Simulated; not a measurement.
G0W0 rungs for MgF2 (Sellaite).

```xyz
6
Lattice="4.6250 0.0000 0.0000 0.0000 4.6250 0.0000 0.0000 0.0000 3.0520" Properties=species:S:1:pos:R:3 pbc="T T T"
Mg    0.0000    0.0000    0.0000
Mg    2.3125    2.3125    1.5260
F     1.4014    1.4014    0.0000
F     0.9111    3.7139    1.5260
F     3.2236    3.2236    0.0000
F     3.7139    0.9111    1.5260
```

The cell and positions come from the Crystallography Open Database and are kept as given unless a step says otherwise.

Runs so far (start PBE, hard PAW files, 4×4×6 mesh). Times are wall times on 1 × NVIDIA H100 80GB HBM3 (shared by 3 runs) with 4 threads of AMD EPYC 7R13 (Zen 3), shared host, good to a factor of about two.

```csv
bands summed,cutoff (eV),gap on the mesh (eV),time
195,110,11.205,21 s
412,190,11.439,35 s
681,270,11.614,63 s
```

What should the next rung give, with 1122 bands and screening to 380 eV, and where is the limit?

The error falls about as one over the bands when the cutoff rises with them. A line through the two highest rungs given predicts 11.719 eV; the run gave 11.752 eV, a miss of 0.033 eV, so the law holds only roughly here. The two highest rungs put the limit near 11.965 eV, the pair below near 11.881 eV; their difference is a rough measure of what is unsettled in bands and cutoff; the mesh is a separate error.

Gaps are over the mesh's points; an edge off the mesh would be missed. Limits: not at the basis limit.

[Paths, hosts, dates, memory and timing lines, banners, echoed tables and standing remarks are left out of the program output.]

[Logs are printed without paths, hosts, clocks, repeated set-up lines and the standing remarks that a program may print on its own settings, such as how far it seeks lower states.]

[Runs of the session that timed out or met a known fault of the program may be left out.]

[Cells called generated may have been cut or substituted from an entry of the Crystallography Open Database or the Materials Project.]

[Hosts, paths, dates, database ids (printed as entryN), source tags and the programs' standing remarks are cut or masked in the printed files.]
